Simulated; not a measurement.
## Y_Ca (−1) in a 54-atom cell of CaO (Fm-3m)

Aim: the structure, spin and electronic states of Y_Ca in CaO (Fm-3m) with charge −1. The model is a cell of 54 host atoms with 1 Ca taken out and 1 Y put in.

Method: plane-wave PAW DFT, r2SCAN; relaxation and single points of a defect supercell at fixed charge in a uniform background.

### Step 1. Set-up

The cell holds 54 atoms: 26 Ca, 27 O and 1 Y. Cell: a = 10.173 Å, b = 10.173 Å, c = 10.173 Å, α = 60.0°, β = 60.0°, γ = 60.0°. It derives from CaO (space group Fm-3m). Nearest the centre at fractional (0.667, 0.667, 0.333): Y51 at 0.00 Å, O28 at 2.40 Å, O44 at 2.40 Å, O32 at 2.40 Å, O34 at 2.40 Å, O46 at 2.40 Å, O50 at 2.40 Å, Ca21 at 3.39 Å. The cell carries charge −1.

Coordinates:

```xyz
54
Lattice="0.0000 7.1931 7.1931 7.1931 0.0000 7.1931 7.1931 7.1931 0.0000" Properties=species:S:1:pos:R:3 pbc="T T T"
Ca    0.0000    0.0000    0.0000
O     2.3977    2.3977    2.3977
Ca    2.3977    2.3977    0.0000
O     4.7954    4.7954    2.3977
Ca    4.7954    4.7954    0.0000
O     7.1931    7.1931    2.3977
Ca    2.3977    0.0000    2.3977
O     4.7954    2.3977    4.7954
Ca    4.7954    2.3977    2.3977
O     7.1931    4.7954    4.7954
Ca    7.1931    4.7954    2.3977
O     9.5908    7.1931    4.7954
Ca    4.7954    0.0000    4.7954
O     7.1931    2.3977    7.1931
Ca    7.1931    2.3977    4.7954
O     9.5908    4.7954    7.1931
Ca    9.5908    4.7954    4.7954
O    11.9885    7.1931    7.1931
Ca    0.0000    2.3977    2.3977
O     2.3977    4.7954    4.7954
Ca    2.3977    4.7954    2.3977
O     4.7954    7.1931    4.7954
Ca    4.7954    7.1931    2.3977
O     7.1931    9.5908    4.7954
Ca    2.3977    2.3977    4.7954
O     4.7954    4.7954    7.1931
Ca    4.7954    4.7954    4.7954
O     7.1931    7.1931    7.1931
Ca    7.1931    7.1931    4.7954
O     9.5908    9.5908    7.1931
Ca    4.7954    2.3977    7.1931
O     7.1931    4.7954    9.5908
Ca    7.1931    4.7954    7.1931
O     9.5908    7.1931    9.5908
Ca    9.5908    7.1931    7.1931
O    11.9885    9.5908    9.5908
Ca    0.0000    4.7954    4.7954
O     2.3977    7.1931    7.1931
Ca    2.3977    7.1931    4.7954
O     4.7954    9.5908    7.1931
Ca    4.7954    9.5908    4.7954
O     7.1931   11.9885    7.1931
Ca    2.3977    4.7954    7.1931
O     4.7954    7.1931    9.5908
Ca    4.7954    7.1931    7.1931
O     7.1931    9.5908    9.5908
Ca    7.1931    9.5908    7.1931
O     9.5908   11.9885    9.5908
Ca    4.7954    4.7954    9.5908
O     7.1931    7.1931   11.9885
Y     7.1931    7.1931    9.5908
O     9.5908    9.5908   11.9885
Ca    9.5908    9.5908    9.5908
O    11.9885   11.9885   11.9885
```

The host's dielectric constants go in as inputs: 3.85 for the electrons alone, 16.67 with the ions, computed on the host (DFPT, PBEsol, on the r2SCAN cell), and a cell off the functional's own equilibrium shifts the ionic part.

The cell's shortest repeat is 10.2 Å.

### Step 2. Geometry, r2SCAN

Random displacements of about 0.05 Å break the site symmetry at the start, so that the relaxation can reach a distorted minimum if there is one. Forces are taken at one point at (¼, ¼, ¼). The cell holds 1 electron more than the neutral one, with a uniform background that keeps it neutral on the whole.

qm1.relax/input.yaml

```yaml
crystal:
  lattice:
    - [0.0, 2.39769239, 2.39769239]
    - [2.39769239, 0.0, 2.39769239]
    - [2.39769239, 2.39769239, 0.0]
  atoms:
    - { symbol: Ca, position: [0.0, 0.0, 0.0] }
    - { symbol: O, position: [0.5, 0.5, 0.5] }
  supercell: [3, 3, 3]
  defects: [{ substitution: { at: 50, symbol: "Y" } }]
total_charge: -1
basis:
  ecutwfc: 500
  xc_grid: 2
hamiltonian:
  xc: r2scan
  pseudopotentials: { kind: paw, paw: { folder: soft_1 } }
kpoints:
  mp_grid: { grid: [1, 1, 1], shift: [0.25, 0.25, 0.25] }
scf:
  occupations: { method: fixed }
  max_iter: 100
output:
  forces: true
  charged_corrections: { epsilon: 3.85, static_epsilon: 16.67 }
relax:
  f_tol: 0.02
  max_steps: 80
  random_displacement: { amplitude: 0.05, seed: 7268 }
checkpoint:
  write: "../qm1.relax.run"
  compress: false
  write_wavefunctions: true
  write_every: 100000
```

Command:

```console
> dft run input.yaml --threads 4 --pin off --max-ram 7536MiB --backend cpu --events-out ev --progress --plain --runs-dir out
```

Numbers of over 12 decimals in the logs are rounded to 6 here.

Output:

```text
[... repeated set-up lines and file paths are left out, and long positions are rounded to six places ...]
Engine: dft, aarch64-unknown-linux-gnu
Pseudopotentials: kind: paw
Pseudopotential: Ca, paw, valence charge 10, recommended cutoff 500 eV (meta_gga), soft_1/Ca.paw
Pseudopotential: O, paw, valence charge 6, recommended cutoff 500 eV (meta_gga), soft_1/O.paw
Pseudopotential: Y, paw, valence charge 11, recommended cutoff 500 eV (meta_gga), soft_1/Y.paw
Functional definition: r2SCAN
  parameter k0 = 0.174
  parameter k1 = 0.065
  parameter a1 = 4.9479
  exchange = r2scan_x(k0 = k0, k1 = k1, a1 = a1)
  correlation = r2scan_c
Crystal: 54 atoms, lattice volume = 744.345 Å³
Basis set: ecut = 500 eV, 18883 PW (Γ), exchange–correlation on 150×150×150 points (8 copies of the dense FFT grid, shifted against one another)
Bands: 271, of which v1, the nominal top of the filled ones, is band 217 counted from 1 (216 counted from 0)
Symmetry: 1 space group operations
k-points: 1
Non-local potential: Ca, projectors of the file, l = 0: 3, l = 1: 2, l = 2: 2
Non-local potential: O, projectors of the file, l = 0: 2, l = 1: 2, l = 2: 1
Non-local potential: Y, projectors of the file, l = 0: 3, l = 1: 2, l = 2: 2, l = 3: 1
PAW form: soft (Blöchl's): semilocal exchange-correlation on the pseudo side does not see the compensation charge
PAW frozen core: Ca, regenerated for the run's functional (the file was generated under x = pbe(κ = 0.804, μ = 0.219515), c = pbe(β = 0.066725))
PAW frozen core: O, regenerated for the run's functional (the file was generated under x = pbe(κ = 0.804, μ = 0.219515), c = pbe(β = 0.066725))
PAW frozen core: Y, regenerated for the run's functional (the file was generated under x = pbe(κ = 0.804, μ = 0.219515), c = pbe(β = 0.066725))
PAW one-centre angular grid: Ca, 302 points (default); XC on 160 Gauss nodes
PAW one-centre angular grid: O, 302 points (default); XC on 160 Gauss nodes
PAW one-centre angular grid: Y, 590 points (default); XC on 160 Gauss nodes
Initial density: superposition of atomic densities (chi_scale 0.1, normalization cell, long waves kept (reshape's long-wave potential 0.05 eV rms))
Initial wavefunctions: pseudopotential atomic-orbital guess
Functional: x = r2scan, c = r2scan; τ floored in thin density (d = 2e-4 eV/Å³)
SCF iter   1: F=—  HF=-66668.995737 eV  |F-HF|=—  |Δ(HF+E_count)|=         —  Δρ=8.97e-2  dr2=5.17e1  dr2_τ=1.23e0  ethr=3.10e-3  ⟨swp⟩=6.0  Hψ=846  notcnv=0  defer=54
preconditioner: auto → Resta (q_TF=auto, 2.494 Å⁻¹)  ε∞=3.1  [insulator: Δε(μ)=0.004 eV  Ē_g=18.158 eV  n_scr=180 (ndim 8)  ℏωp=26.5 eV  f_vac=0.000  ε∞_Penn≈3.1]
SCF iter   2: F=—  HF=-66663.988873 eV  |F-HF|=—  |Δ(HF+E_count)|=    5.01e0  Δρ=3.54e-2  dr2=1.02e1  dr2_τ=1.71e0  ethr=3.10e-3  ⟨swp⟩=4.0  Hψ=531  notcnv=0  defer=49
SCF iter   3: F=—  HF=-66663.761865 eV  |F-HF|=—  |Δ(HF+E_count)|=   2.27e-1  Δρ=1.76e-2  dr2=2.34e0  dr2_τ=1.51e-1  ethr=2.36e-3  ⟨swp⟩=3.0  Hψ=405  notcnv=0  defer=52
SCF iter   4: F=—  HF=-66664.740944 eV  |F-HF|=—  |Δ(HF+E_count)|=   9.79e-1  Δρ=3.81e-3  dr2=1.06e-1  dr2_τ=1.23e-2  ethr=5.38e-4  ⟨swp⟩=2.0  Hψ=432  notcnv=0  defer=52
SCF iter   5: F=—  HF=-66664.776517 eV  |F-HF|=—  |Δ(HF+E_count)|=   3.56e-2  Δρ=1.58e-3  dr2=2.85e-2  dr2_τ=2.39e-3  ethr=2.45e-5  ⟨swp⟩=6.0  Hψ=535  notcnv=0  defer=52
SCF iter   6: F=—  HF=-66664.775307 eV  |F-HF|=—  |Δ(HF+E_count)|=   1.21e-3  Δρ=5.08e-4  dr2=1.62e-3  dr2_τ=1.87e-4  ethr=6.57e-6  ⟨swp⟩=4.0  Hψ=315  notcnv=0  defer=52
SCF iter   7: F=—  HF=-66664.777731 eV  |F-HF|=—  |Δ(HF+E_count)|=   2.42e-3  Δρ=2.48e-4  dr2=5.53e-4  dr2_τ=4.47e-5  ethr=3.72e-7  ⟨swp⟩=3.0  Hψ=400  notcnv=0  defer=52
SCF iter   8: F=—  HF=-66664.777787 eV  |F-HF|=—  |Δ(HF+E_count)|=   5.54e-5  Δρ=6.39e-5  dr2=1.92e-5  dr2_τ=3.42e-6  ethr=1.28e-7  ⟨swp⟩=3.0  Hψ=334  notcnv=0  defer=52
SCF iter   9: F=-66664.777794 eV  HF=-66664.777795 eV  |F-HF|=8.46e-7  |Δ(HF+E_count)|=   8.12e-6  Δρ=2.43e-5  dr2=3.50e-6  dr2_τ=5.50e-7  ethr=2.30e-9  ⟨swp⟩=6.0  Hψ=793  notcnv=0
SCF 1 converged in 9 iterations: F = -66664.777794 eV  dr2 = 3.50e-6
  greatest PAW one-centre occupation: 0.996 electrons in one spin orbital (limit 2), on the Y atom at site 50 (counted from 0), in its partial waves of l = 0
relax step   1: F+E_penalty+E_count = -66664.77779378 eV  Δ(F+E_penalty+E_count) = +0.000e0 eV  max|allowed force component| = 7.377e-1 eV/Å  Δτ_max = 0.0000 Å  (9 SCF iters, dr2 threshold 1.00e-5 eV, accepted)
[... the SCF cycles and remarks between the steps are left out from here to the last step ...]
relax step   2: F+E_penalty+E_count = -66664.71506782 eV  Δ(F+E_penalty+E_count) = +6.273e-2 eV  max|allowed force component| = 9.472e-1 eV/Å  Δτ_max = 0.1440 Å  (6 SCF iters, dr2 threshold 3.40e-5 eV, rejected (line search))
relax step   3: F+E_penalty+E_count = -66665.40069853 eV  Δ(F+E_penalty+E_count) = -6.229e-1 eV  max|allowed force component| = 1.701e-1 eV/Å  Δτ_max = 0.0720 Å  (9 SCF iters, accepted)
relax step   4: F+E_penalty+E_count = -66665.43374214 eV  Δ(F+E_penalty+E_count) = -3.304e-2 eV  max|allowed force component| = 4.599e-2 eV/Å  Δτ_max = 0.0205 Å  (6 SCF iters, dr2 threshold 1.81e-6 eV, accepted)
relax step   5: F+E_penalty+E_count = -66665.43249586 eV  Δ(F+E_penalty+E_count) = +1.246e-3 eV  max|allowed force component| = 6.509e-2 eV/Å  Δτ_max = 0.0235 Å  (8 SCF iters, rejected (line search))
relax step   6: F+E_penalty+E_count = -66665.43649073 eV  Δ(F+E_penalty+E_count) = -2.749e-3 eV  max|allowed force component| = 1.717e-2 eV/Å  Δτ_max = 0.0115 Å  (7 SCF iters, accepted)
relax step   7: F+E_penalty+E_count = -66665.43683618 eV  Δ(F+E_penalty+E_count) = -3.454e-4 eV  max|allowed force component| = 1.834e-2 eV/Å  Δτ_max = 0.0026 Å  (6 SCF iters, accepted)
relax step   8: F+E_penalty+E_count = -66665.43729285 eV  Δ(F+E_penalty+E_count) = -4.567e-4 eV  max|allowed force component| = 2.213e-2 eV/Å  Δτ_max = 0.0025 Å  (6 SCF iters, accepted)
relax step   9: F+E_penalty+E_count = -66665.43808895 eV  Δ(F+E_penalty+E_count) = -7.961e-4 eV  max|allowed force component| = 3.054e-2 eV/Å  Δτ_max = 0.0029 Å  (5 SCF iters, dr2 threshold 4.90e-7 eV, accepted)
relax step  10: F+E_penalty+E_count = -66665.44341371 eV  Δ(F+E_penalty+E_count) = -5.325e-3 eV  max|allowed force component| = 7.122e-2 eV/Å  Δτ_max = 0.0111 Å  (6 SCF iters, dr2 threshold 9.33e-7 eV, accepted)
relax step  11: F+E_penalty+E_count = -66665.44889447 eV  Δ(F+E_penalty+E_count) = -5.481e-3 eV  max|allowed force component| = 6.642e-2 eV/Å  Δτ_max = 0.0077 Å  (5 SCF iters, dr2 threshold 5.07e-6 eV, accepted)
relax step  12: F+E_penalty+E_count = -66663.65333976 eV  Δ(F+E_penalty+E_count) = +1.796e0 eV  max|allowed force component| = 2.103e0 eV/Å  Δτ_max = 0.1953 Å  (8 SCF iters, dr2 threshold 3.84e-6 eV, rejected (line search))
relax step  13: F+E_penalty+E_count = -66665.45376410 eV  Δ(F+E_penalty+E_count) = -4.870e-3 eV  max|allowed force component| = 4.742e-2 eV/Å  Δτ_max = 0.0079 Å  (9 SCF iters, accepted)
relax step  14: F+E_penalty+E_count = -66665.44262029 eV  Δ(F+E_penalty+E_count) = +1.114e-2 eV  max|allowed force component| = 1.888e-1 eV/Å  Δτ_max = 0.0323 Å  (7 SCF iters, dr2 threshold 1.15e-6 eV, rejected (line search))
relax step  15: F+E_penalty+E_count = -66665.45747990 eV  Δ(F+E_penalty+E_count) = -3.716e-3 eV  max|allowed force component| = 2.341e-2 eV/Å  Δτ_max = 0.0097 Å  (8 SCF iters, accepted)
relax step  16: F+E_penalty+E_count = -66665.45801025 eV  Δ(F+E_penalty+E_count) = -5.303e-4 eV  max|allowed force component| = 2.923e-2 eV/Å  Δτ_max = 0.0074 Å  (6 SCF iters, accepted)
SCF iter   1: F=—  HF=-66665.456343 eV  |F-HF|=—  |Δ(HF+E_count)|=         —  Δρ=2.45e-4  dr2=5.48e-4  dr2_τ=2.80e-3  ethr=1.66e-6  ⟨swp⟩=5.0  Hψ=485  notcnv=0  defer=52
SCF iter   2: F=—  HF=-66665.456814 eV  |F-HF|=—  |Δ(HF+E_count)|=   4.71e-4  Δρ=1.05e-4  dr2=8.19e-5  dr2_τ=9.67e-6  ethr=1.26e-7  ⟨swp⟩=2.0  Hψ=504  notcnv=0  defer=52
SCF iter   3: F=—  HF=-66665.458299 eV  |F-HF|=—  |Δ(HF+E_count)|=   1.48e-3  Δρ=4.72e-5  dr2=1.68e-5  dr2_τ=2.39e-6  ethr=1.89e-8  ⟨swp⟩=2.0  Hψ=402  notcnv=0  defer=45
SCF iter   4: F=—  HF=-66665.458299 eV  |F-HF|=—  |Δ(HF+E_count)|=   5.82e-7  Δρ=1.38e-5  dr2=1.31e-6  dr2_τ=1.43e-7  ethr=3.88e-9  ⟨swp⟩=2.0  Hψ=332  notcnv=0  defer=45
SCF iter   5: F=-66665.458299 eV  HF=-66665.458299 eV  |F-HF|=3.90e-9  |Δ(HF+E_count)|=   3.36e-7  Δρ=2.94e-6  dr2=5.93e-8  dr2_τ=9.83e-9  ethr=2.30e-11  ⟨swp⟩=3.0  Hψ=909  notcnv=0
SCF 17 converged in 5 iterations: F = -66665.458299 eV  dr2 = 5.93e-8
relax step  17: F+E_penalty+E_count = -66665.45829902 eV  Δ(F+E_penalty+E_count) = -2.888e-4 eV  max|allowed force component| = 6.708e-3 eV/Å  Δτ_max = 0.0030 Å  (5 SCF iters, accepted)
NSCF: frozen V_eff on 1 k-points
the band table was solved once a step of the walk had ended and its energy, with any forces and stress, was formed, with the checks that follow a solve (1216 applications of the Hamiltonian). They found nothing against the state; [...]
iter 1 solved again at ethr=1.37e-11 eV; its pass at ethr=3.10e-3 eV (dr2=5.95e-8 eV) is discarded
SCF iter   1: F=—  HF=-66665.458299 eV  |F-HF|=—  |Δ(HF+E_count)|=         —  Δρ=2.94e-6  dr2=5.93e-8  dr2_τ=9.84e-9  ethr=1.37e-11  ⟨swp⟩=1.0  Hψ=753  notcnv=0
SCF iter   2: F=-66665.458299 eV  HF=-66665.458299 eV  |F-HF|=5.68e-9  |Δ(HF+E_count)|=   1.09e-8  Δρ=1.75e-6  dr2=2.23e-8  dr2_τ=1.32e-9  ethr=1.37e-11  ⟨swp⟩=3.0  Hψ=574  notcnv=0
SCF 18 converged in 2 iterations: F = -66665.458299 eV  dr2 = 2.23e-8
NSCF: frozen V_eff on 1 k-points
the band table was solved once a step of the walk had ended and its energy, with any forces and stress, was formed, with the checks that follow a solve (876 applications of the Hamiltonian). They found nothing against the state; [...]
SCF converged after 2 iterations
Free energy (F): -66665.458299 eV
Harris-Foulkes:  -66665.458299 eV  (|F-HF|=5.68e-9)
Internal energy: -66665.458299 eV  (E = F + TS)
E sigma→0 (E₀):  -66665.458299 eV
Fermi energy:    12.092882 eV
--- Per-component energies (eV) ---
  E_band       = -2976.920588
  E_kinetic    = 11608.744987
  E_local      = -23803.879961  (includes V_loc(G=0)·N_el)
  E_nonlocal   = 3753.095097
  E_hartree    = 7904.065346
  E_xc         = -5461.866923
  E_vxc        = -7760.746160  (∫ρ·V_xc dr)
  E_paw        = -29928.300382  (= ΣΔE_a)
  E_vpaw       = -3057.038226  (= ΣTr[D̂ρ^β])
  E_aug_tail   = 0.007193  (compensation charges beyond the density's cutoff)
  E_vtau       = 474.765618  (kinetic-family band-sum trace: ∫τ·v_τ [+ j·A + Jᵃ·Aᵃ] dr)
  E_ewald      = -30730.569989
  E_core_change = -6.753667  (= ΣΔE_core)
  E_smearing   = -0.000000  (= −TS)
  E_closure    = -0.000000  (closes the sum)
  E_deformation_potential = -19.450700  (in the stress; not in F)
  Σ components = -66665.458299   (vs F -66665.458299, Δ=0.00e0)
--- Forces (eV/Å), atoms counted from 1 ---
  atom   1  Ca     0.00230071     0.00028843     0.00088718
  atom   2  O      0.00093248     0.00021974     0.00097866
  [... 25 atoms left out ...]
  atom  28  O     -0.00076461    -0.00052332    -0.00270052
  [... 3 atoms left out ...]
  atom  32  O      0.00143068     0.00070090     0.00241550
  atom  33  Ca    -0.00345555    -0.00094315     0.00014373
  atom  34  O     -0.00027776    -0.00164797     0.00228892
  atom  35  Ca     0.00167681     0.00311642    -0.00085615
  [... 8 atoms left out ...]
  atom  44  O     -0.00375957     0.00035762     0.00217890
  atom  45  Ca    -0.00221362    -0.00255512    -0.00082485
  atom  46  O     -0.00013559     0.00226402     0.00097646
  [... 3 atoms left out ...]
  atom  50  O      0.00019827    -0.00306269     0.00402829
  atom  51  Y     -0.00416013    -0.00068371     0.00079180
  [... 3 atoms left out ...]
  max |Σ_I F_I| component: 3.46e-2 eV/Å
--- Charged-cell corrections in eV (Makov–Payne, q = -1.000 e, ε = 16.670) ---
  F (periodic)     = -66665.458299  (uncorrected; the corrections below are reported, never added to it)
  E_corr1          = +0.137647  (monopole, q²α_M/2εL)
  F Makov-Payne    = -66665.320652  (F + E_corr1; no measured alignment; for a localised charge, not one spread in a band: unchecked)
  no potential alignment in this run, which stands beside a crystal: run the host's input off dft write-host-input, and read the two finished runs by dft place-levels (neither reads a slab, a wire or a sheet, whose cell leaves a vacuum)
--- Band table (eV) ---
  k-point 0: bands = ["-33.2100", "-31.4050", "-31.3741", "-31.3614", [... 263 left out ...] "15.9570", "15.9791", "16.0177", "16.0202"]
--- Relaxed structure (17 steps of the walk, 13 accepted, 0 SCFs on fresh bases) ---
  F+E_penalty+E_count = -66665.45829902 eV   max|allowed force component| = 6.708e-3 eV/Å
  atoms:
    - { symbol: Ca, position: [0.001698, -0.000722, -0.000508] }
    - { symbol: O, position: [0.166605, 0.167248, 0.166140] }
    [... 25 atoms left out ...]
    - { symbol: O, position: [0.503006, 0.506038, 0.495459] }
    [... 3 atoms left out ...]
    - { symbol: O, position: [0.505366, 0.826273, 0.171219] }
    - { symbol: Ca, position: [0.331790, 0.666919, 0.332748] }
    - { symbol: O, position: [0.504711, 0.827148, 0.497362] }
    - { symbol: Ca, position: [0.331277, 0.666585, 0.668935] }
    [... 8 atoms left out ...]
    - { symbol: O, position: [0.829601, 0.506020, 0.168860] }
    - { symbol: Ca, position: [0.668377, 0.330672, 0.334172] }
    - { symbol: O, position: [0.828952, 0.506932, 0.494770] }
    [... 3 atoms left out ...]
    - { symbol: O, position: [0.831470, 0.827075, 0.170655] }
    - { symbol: Y, position: [0.667138, 0.666672, 0.333027] }
    [... 3 atoms left out ...]
```

It took 4.2 min on 4 threads of Arm Neoverse V1, shared host; peak memory 1.9 GiB.

Step by step:

```tsv
step	energy less that of the first step (eV)	largest force component (eV/Å)
1	0.0000	0.7377
2	0.0627	0.9472
3	-0.6229	0.1701
4	-0.6559	0.0460
5	-0.6547	0.0651
6	-0.6587	0.0172
7	-0.6590	0.0183
8	-0.6595	0.0221
9	-0.6603	0.0305
10	-0.6656	0.0712
11	-0.6711	0.0664
12	1.1245	2.1031
13	-0.6760	0.0474
14	-0.6648	0.1888
15	-0.6797	0.0234
16	-0.6802	0.0292
17	-0.6805	0.0067
```

Relaxation steps 2, 5, 12, 14 were tried and not accepted.

The atoms that moved most (Å, from the sites as typed, ahead of the random displacement, the mean shift of all atoms taken out):

```tsv
atom	dx	dy	dz	length
O46	0.015	-0.071	0.015	0.074
O32	-0.015	0.070	-0.016	0.073
O50	-0.014	0.014	-0.062	0.065
O44	0.062	-0.013	0.013	0.064
O28	0.014	-0.013	0.062	0.064
O34	-0.061	0.013	-0.014	0.064
Ca35	0.018	0.000	-0.019	0.026
Ca13	-0.018	0.000	0.018	0.026
```

The largest force component ends at 0.0067 eV/Å, within the tolerance of 0.02 eV/Å. The energy fell by 0.68 eV, counted from the randomly displaced start.

Neighbours of Y51 at the end:

```tsv
atom	distance (Å)
O46	2.327
O32	2.328
O50	2.336
O28	2.336
O34	2.336
O44	2.337
Ca21	3.398
Ca37	3.399
Ca47	3.399
Ca9	3.400
Ca39	3.405
Ca45	3.406
Ca53	3.411
Ca33	3.412
Ca49	3.412
Ca15	3.412
```

(Part 1 of 2 ends here.)

[Logs are printed without paths, hosts, clocks, repeated set-up lines and the standing remarks that a program may print on its own settings, such as how far it seeks lower states.]

[Hosts, paths, dates, database ids (printed as entryN), source tags and the programs' standing remarks are cut or masked in the printed files.]

[A defect's name tells the site on which it was built; relaxed atoms can leave that site.]

[For some hosts the program warned that the k-mesh of the response run may be too coarse for force constants and the static dielectric constant; such warnings are not shown here.]
